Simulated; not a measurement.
# BI3 (P6_3/m) as a reference phase

A reference phase for chemical potentials: BI3 (P6_3/m).

Method: plane-wave PAW DFT, r2SCAN; relaxation of a reference phase for chemical potentials; PAW set soft_1.

## 1. The starting structure

Symmetry: P6_3/m, No. 176, hexagonal system. Conventional cell: a = 7.218 Å, b = 7.218 Å, c = 7.608 Å, α = 90.00°, β = 90.00°, γ = 120.00°. Nearest to B lie 3 I at 2.12 Å. Nearest to I lie 1 B at 2.12 Å. Farther neighbours and most contacts between anions are not listed.

## 2. Reference phase

Lattice and positions are set free, within the symmetry that the program keeps.

Contents of r2scan/input.yaml:

```yaml
crystal:
  lattice:
    - [7.2184559, 0.0, 0.0]
    - [-3.609228, 6.2513662, 0.0]
    - [0.0, 0.0, 7.6077595]
  atoms:
    - { symbol: B, position: [0.33333333, 0.66666667, 0.25] }
    - { symbol: B, position: [0.66666667, 0.33333333, 0.75] }
    - { symbol: I, position: [0.05303029, 0.3605288, 0.25] }
    - { symbol: I, position: [0.69250149, 0.05303029, 0.75] }
    - { symbol: I, position: [0.3605288, 0.30749851, 0.75] }
    - { symbol: I, position: [0.6394712, 0.69250149, 0.25] }
    - { symbol: I, position: [0.30749851, 0.94696971, 0.25] }
    - { symbol: I, position: [0.94696971, 0.6394712, 0.75] }
basis:
  ecutwfc: 500
  xc_grid: 2
hamiltonian:
  xc: r2scan
  pseudopotentials: { kind: paw, paw: { folder: soft_1 } }
kpoints:
  mp_grid: { grid: [5, 5, 4] }
scf:
  occupations: { method: fermi_dirac, width: 0.01 }
  max_iter: 150
output:
  forces: true
  stress: true
relax:
  f_tol: 0.01
  max_steps: 60
  cell: {}
checkpoint:
  write: "../r2scan.run"
  compress: false
  write_wavefunctions: false
  write_every: 100000
```

The run is started by

```sh
$ dft run input.yaml --threads 4 --pin off --max-ram 6594MiB --backend cpu --events-out ev --progress --plain --runs-dir out
```

Numbers of over 12 decimals in the logs are rounded to 6 here.

Log:

```text
[... repeated set-up lines and file paths are left out, and long positions are rounded to six places ...]
Engine: dft, aarch64-unknown-linux-gnu
Pseudopotentials: kind: paw
Pseudopotential: B, paw, valence charge 3, recommended cutoff 500 eV (meta_gga), soft_1/B.paw
Pseudopotential: I, paw, valence charge 17, recommended cutoff 500 eV (meta_gga), soft_1/I.paw
Functional definition: r2SCAN
  parameter k0 = 0.174
  parameter k1 = 0.065
  parameter a1 = 4.9479
  exchange = r2scan_x(k0 = k0, k1 = k1, a1 = a1)
  correlation = r2scan_c
Crystal: 8 atoms, lattice volume = 343.302 Å³
Basis set: ecut = 500 eV, 8697 PW (Γ), exchange–correlation on 108×108×120 points (8 copies of the dense FFT grid, shifted against one another)
Bands: 65, of which v1, the nominal top of the filled ones, is band 54 counted from 1 (53 counted from 0)
Symmetry: 12 space group operations
Space group: P63/m (ITA 176), of the structure as read, at distance tolerance 7.0e-5 Å
k-points: 15 of 100
Non-local potential: B, projectors of the file, l = 0: 2, l = 1: 2, l = 2: 1
Non-local potential: I, projectors of the file, l = 0: 2, l = 1: 2, l = 2: 2, l = 3: 1
PAW form: soft (Blöchl's): semilocal exchange-correlation on the pseudo side does not see the compensation charge
PAW frozen core: B, regenerated for the run's functional (the file was generated under x = pbe(κ = 0.804, μ = 0.219515), c = pbe(β = 0.066725))
PAW frozen core: I, regenerated for the run's functional (the file was generated under x = pbe(κ = 0.804, μ = 0.219515), c = pbe(β = 0.066725))
PAW one-centre angular grid: B, 302 points (default); XC on 223 of its mesh's 2233 points in the sphere
PAW one-centre angular grid: I, 590 points (default); XC on 160 Gauss nodes
Initial density: superposition of atomic densities (chi_scale 0.1, normalization cell, long waves kept (reshape's long-wave potential 0.03 eV rms))
Initial wavefunctions: pseudopotential atomic-orbital guess
Functional: x = r2scan, c = r2scan; τ floored in thin density (d = 2e-4 eV/Å³)
SCF iter   1: F=—  HF=-45483.199120 eV  |F-HF|=—  |Δ(HF+E_count)|=         —  Δρ=2.52e-2  dr2=3.83e0  dr2_τ=2.63e-1  ethr=3.10e-3  ⟨swp⟩=8.1  Hψ=4163  notcnv=0  defer=1
preconditioner: auto → Resta (q_TF=auto, 2.250 Å⁻¹)  ε∞=2.8  [insulator: Δε(μ)=2.422 eV  Ē_g=10.260 eV  σ=0.010 eV  W_gap=1.00  n_scr=70 (ndim 8)  ℏωp=13.9 eV  f_vac=0.155  D(μ)=0.00/eV (n_scr^D=0)  ε∞_Penn≈2.8]
SCF iter   2: F=—  HF=-45482.615968 eV  |F-HF|=—  |Δ(HF+E_count)|=   5.83e-1  Δρ=1.15e-2  dr2=3.10e-1  dr2_τ=1.99e-2  ethr=3.10e-3  ⟨swp⟩=3.5  Hψ=1496  notcnv=0  defer=101
SCF iter   3: F=—  HF=-45482.614889 eV  |F-HF|=—  |Δ(HF+E_count)|=   1.08e-3  Δρ=5.78e-3  dr2=8.26e-2  dr2_τ=1.22e-3  ethr=2.87e-4  ⟨swp⟩=2.0  Hψ=1024  notcnv=0  defer=56
automatic band count: iteration 3 solves 62 bands in place of 65: the levels show a gap, and the empty bands left out lie too high to hold charge; the band table lists the bands solved (type scf.n_extra_bands for more)
SCF iter   4: F=—  HF=-45482.631978 eV  |F-HF|=—  |Δ(HF+E_count)|=   1.71e-2  Δρ=5.65e-4  dr2=9.52e-4  dr2_τ=2.57e-5  ethr=7.64e-5  ⟨swp⟩=3.0  Hψ=1360  notcnv=0  defer=56
SCF iter   5: F=—  HF=-45482.633404 eV  |F-HF|=—  |Δ(HF+E_count)|=   1.43e-3  Δρ=1.61e-4  dr2=9.95e-5  dr2_τ=5.02e-6  ethr=8.81e-7  ⟨swp⟩=2.3  Hψ=1498  notcnv=0  defer=56
SCF iter   6: F=—  HF=-45482.633505 eV  |F-HF|=—  |Δ(HF+E_count)|=   1.01e-4  Δρ=4.11e-5  dr2=4.85e-6  dr2_τ=9.99e-8  ethr=9.22e-8  ⟨swp⟩=2.3  Hψ=1734  notcnv=0  defer=56
SCF iter   7: F=—  HF=-45482.633513 eV  |F-HF|=—  |Δ(HF+E_count)|=   8.71e-6  Δρ=9.26e-6  dr2=3.10e-7  dr2_τ=6.59e-9  ethr=4.49e-9  ⟨swp⟩=3.0  Hψ=1794  notcnv=0  defer=56
SCF iter   8: F=-45482.633514 eV  HF=-45482.633514 eV  |F-HF|=1.04e-8  |Δ(HF+E_count)|=   3.82e-7  Δρ=2.12e-6  dr2=1.77e-8  dr2_τ=2.34e-10  ethr=9.26e-11  ⟨swp⟩=5.3  Hψ=3698  notcnv=0
SCF 1 converged in 8 iterations: F = -45482.633514 eV  dr2 = 1.77e-8
  greatest PAW one-centre occupation: 0.999 electrons in one spin orbital (limit 2), on the I atom at site 7 (counted from 0), in its partial waves of l = 2
relax step   1: F+E_penalty+E_count = -45482.63351365 eV  Δ(F+E_penalty+E_count) = +0.000e0 eV  max|allowed force component| = 1.113e-2 eV/Å  Δτ_max = 0.0000 Å  P = -0.043 GPa  Ω = 343.302 Å³  (8 SCF iters, dr2 threshold 1.00e-7 eV, accepted)
[... the SCF cycles and remarks between the steps are left out from here to the last step ...]
relax step   2: F+E_penalty+E_count = -45482.63408462 eV  Δ(F+E_penalty+E_count) = -5.710e-4 eV  max|allowed force component| = 5.219e-3 eV/Å  Δτ_max = 0.0070 Å  P = -0.013 GPa  Ω = 342.163 Å³  energy of the carried Pulay correction = +8.592e-5 eV  (6 SCF iters, dr2 threshold 7.75e-9 eV, accepted)
relax step   3: F+E_penalty+E_count = -45482.63460744 eV  Δ(F+E_penalty+E_count) = -5.228e-4 eV  max|allowed force component| = 1.740e-3 eV/Å  Δτ_max = 0.0139 Å  P = -0.003 GPa  Ω = 339.854 Å³  energy of the carried Pulay correction = +2.610e-4 eV  (9 SCF iters, accepted)
Initial wavefunctions: pseudopotential atomic-orbital guess (no wavefunctions were taken with the density)
iter 1 solved again at ethr=2.46e-6 eV; its pass at ethr=3.10e-3 eV (dr2=2.66e-3 eV) is discarded
SCF iter   1: F=—  HF=-45482.634281 eV  |F-HF|=—  |Δ(HF+E_count)|=         —  Δρ=8.98e-6  dr2=1.28e-7  dr2_τ=7.21e-8  ethr=2.46e-6  ⟨swp⟩=5.1  Hψ=6814  notcnv=0
eigensolver tolerance schedule: the retry pair's looser diagonalisation over-reported the residual by 20781.58 of it (diagonalisation noise at an unbounded share of the residual, at the tolerance the schedule requests for it); [...]
SCF iter   2: F=—  HF=-45482.634351 eV  |F-HF|=—  |Δ(HF+E_count)|=   6.97e-5  Δρ=4.98e-6  dr2=6.44e-8  dr2_τ=9.54e-9  ethr=1.19e-10  ⟨swp⟩=4.0  Hψ=2786  notcnv=0
SCF iter   3: F=—  HF=-45482.634351 eV  |F-HF|=—  |Δ(HF+E_count)|=   7.48e-9  Δρ=3.45e-6  dr2=1.66e-8  dr2_τ=2.42e-9  ethr=5.96e-11  ⟨swp⟩=1.7  Hψ=1200  notcnv=0
SCF iter   4: F=—  HF=-45482.634351 eV  |F-HF|=—  |Δ(HF+E_count)|=   3.10e-8  Δρ=7.43e-7  dr2=9.84e-10  dr2_τ=1.23e-10  ethr=1.54e-11  ⟨swp⟩=2.0  Hψ=1785  notcnv=0
SCF iter   5: F=—  HF=-45482.634351 eV  |F-HF|=—  |Δ(HF+E_count)|=  8.88e-10  Δρ=3.76e-7  dr2=6.29e-10  dr2_τ=2.16e-11  ethr=1.00e-12  ⟨swp⟩=2.0  Hψ=1335  notcnv=0
SCF iter   6: F=—  HF=-45482.634351 eV  |F-HF|=—  |Δ(HF+E_count)|=  1.24e-10  Δρ=1.78e-7  dr2=1.16e-10  dr2_τ=4.18e-12  ethr=1.00e-12  ⟨swp⟩=1.0  Hψ=975  notcnv=0
SCF iter   7: F=-45482.634351 eV  HF=-45482.634351 eV  |F-HF|=2.18e-11  |Δ(HF+E_count)|=  3.64e-11  Δρ=7.99e-8  dr2=2.11e-11  dr2_τ=9.30e-13  ethr=1.00e-12  ⟨swp⟩=5.0  Hψ=3167  notcnv=0
SCF 4 converged in 7 iterations: F = -45482.634351 eV  dr2 = 2.11e-11
relax step   4: F+E_penalty+E_count = -45482.63435077 eV  Δ(F+E_penalty+E_count) = +2.567e-4 eV  max|allowed force component| = 1.732e-3 eV/Å  Δτ_max = 0.0000 Å  P = -0.004 GPa  Ω = 339.854 Å³  stress off target by 7.24e-3 GPa  SCF on the basis re-selected at this cell (its energy is not comparable with the rows above)  (7 SCF iters)
basis re-selected at this cell: Δ(F+E_penalty+E_count) = +2.567e-4 eV, ΔP = -0.000 GPa vs the last step (what re-selecting the basis moved, of the pressure what is left beyond the Pulay correction that the steps carried, after the strain that the cell walked [...]
SCF converged after 7 iterations
Free energy (F): -45482.634351 eV
Harris-Foulkes:  -45482.634351 eV  (|F-HF|=2.18e-11)
Internal energy: -45482.634351 eV  (E = F + TS)
E sigma→0 (E₀):  -45482.634351 eV
Fermi energy:    3.746470 eV
--- Per-component energies (eV) ---
  E_band       = -2671.570328
  E_kinetic    = 1037.565352
  E_local      = -14859.684911  (includes V_loc(G=0)·N_el)
  E_nonlocal   = 707.841991
  E_hartree    = 6617.580865
  E_xc         = -664.885535
  E_vxc        = -788.559783  (∫ρ·V_xc dr)
  E_paw        = -28990.694617  (= ΣΔE_a)
  E_vpaw       = -2049.592920  (= ΣTr[D̂ρ^β])
  E_aug_tail   = -0.004062  (compensation charges beyond the density's cutoff)
  E_vtau       = 45.702149  (kinetic-family band-sum trace: ∫τ·v_τ [+ j·A + Jᵃ·Aᵃ] dr)
  E_ewald      = -9330.755092
  E_core_change = 0.401658  (= ΣΔE_core)
  E_smearing   = -0.000000  (= −TS)
  E_closure    = -0.000000  (closes the sum)
  Σ components = -45482.634351   (vs F -45482.634351, Δ=0.00e0)
--- Forces (eV/Å), atoms counted from 1 ---
  atom   1  B     -0.00000000    -0.00000000     0.00000000
  atom   2  B      0.00000000     0.00000000    -0.00000000
  atom   3  I      0.00105785     0.00138943     0.00000000
  atom   4  I     -0.00067436     0.00161084    -0.00000000
  atom   5  I      0.00173220    -0.00022141     0.00000000
  atom   6  I     -0.00173220     0.00022141    -0.00000000
  atom   7  I      0.00067436    -0.00161084     0.00000000
  atom   8  I     -0.00105785    -0.00138943    -0.00000000
  max |Σ_I F_I| component: 8.46e-18 eV/Å
--- Stress (GPa, compression-positive) ---
       -0.007236       0.000000      -0.000000
       -0.000000      -0.007236       0.000000
       -0.000000       0.000000       0.003723
  P = ⅓ Tr σ = -0.0036 GPa (-0.036 kbar)
--- Relaxed structure (3 steps of the walk, 3 accepted, 1 SCFs on fresh bases) ---
  F+E_penalty+E_count = -45482.63435077 eV   max|allowed force component| = 1.732e-3 eV/Å   (the final SCF, on the basis selected at the relaxed cell)
  cell:  # Å, volume = 339.8543 Å³
    - [7.205871, 2.8817183202980727e-8, -2.2238161555075755e-18]
    - [-3.602935, 6.240467, 1.1119080854556307e-18]
    - [-2.3437503391400068e-18, 0, 7.557692]
  atoms:
    - { symbol: B, position: [0.333333, 0.666667, 0.25] }
    - { symbol: B, position: [0.666667, 0.333333, 0.75] }
    - { symbol: I, position: [0.050763, 0.361514, 0.25] }
    - { symbol: I, position: [0.689249, 0.050763, 0.75] }
    - { symbol: I, position: [0.361514, 0.310751, 0.75] }
    - { symbol: I, position: [0.638486, 0.689249, 0.25] }
    - { symbol: I, position: [0.310751, 0.949237, 0.25] }
    - { symbol: I, position: [0.949237, 0.638486, 0.75] }
```

Run time: 37 s. Hardware: 4 threads of Arm Neoverse V1, shared host; peak memory 1.2 GiB; 2.4 min of CPU time.

Step by step:

```tsv
step	energy less that of the first step (eV)	largest force component (eV/Å)	pressure (GPa)	volume (Å³)
1	0.0000	0.0111	-0.04	343.30
2	-0.0006	0.0052	-0.01	342.16
3	-0.0011	0.0017	0.00	339.85
4*	-0.0008	0.0017	0.00	339.85
```

Relaxation steps marked * repeat the geometry before them on a plane-wave basis chosen anew for their cell, so energy and pressure can jump there.

The run keeps the 12 symmetry operations that it works with, so distortions that break them were not tested.

```tsv
conventional cell, symmetrised	before	after	change
a (Å)	7.218	7.206	-0.2 %
b (Å)	7.218	7.206	-0.2 %
c (Å)	7.608	7.558	-0.7 %
volume (Å³/atom)	42.91	42.48	-1.0 %
```

The atoms that moved most (Å, as changes of fractional coordinates times the final cell):

```tsv
atom	dx	dy	dz	length
I4	-0.015	-0.014	0.000	0.021
I8	0.020	-0.006	0.000	0.021
I3	-0.020	0.006	0.000	0.021
I5	-0.005	0.020	0.000	0.021
I7	0.015	0.014	0.000	0.021
I6	0.005	-0.020	0.000	0.021
```

The relaxed structure:

```xyz
8
Lattice="7.2059 0.0000 0.0000 -3.6029 6.2405 0.0000 0.0000 0.0000 7.5577" Properties=species:S:1:pos:R:3 pbc="T T T"
B     0.0000    4.1603    1.8894
B     3.6029    2.0802    5.6683
I    -0.9367    2.2560    1.8894
I     4.7837    0.3168    5.6683
I     1.4854    1.9392    5.6683
I     2.1175    4.3012    1.8894
I    -1.1808    5.9237    1.8894
I     4.5397    3.9845    5.6683
```

This step gave:

* energy per atom on the program's zero: -5685.3293 eV

The cell shrank by 1.0 % in volume. First to last step the energy falls by 0.001 eV, across changes of basis; the largest move, 0.021 Å, is that of I4 and 5 other atoms alike.

## 3. Outcome

| Quantity | Value |
| --- | --- |
| formation energy from B (alpha-rhombohedral (B12)) and I (solid I2 (Cmce)) | -0.104 eV/atom |
| volume per atom, start and end | 42.91 and 42.48 Å³ |
| cell vectors at the end, lengths | 7.206, 7.206, 7.558 Å |

What this shows: The cell shrank by 1.0 % in volume. First to last step the energy falls by 0.001 eV, across changes of basis; the largest move, 0.021 Å, is that of I4 and 5 other atoms alike. The energy per atom is on the program's own zero and has a meaning only in differences between runs alike.

[Logs are printed without paths, hosts, clocks, repeated set-up lines and the standing remarks that a program may print on its own settings, such as how far it seeks lower states.]

[Elemental Th, Pa, Ac and Ra were run at their measured lattice, without relaxation.]

[Hosts, paths, dates, database ids (printed as entryN), source tags and the programs' standing remarks are cut or masked in the printed files.]
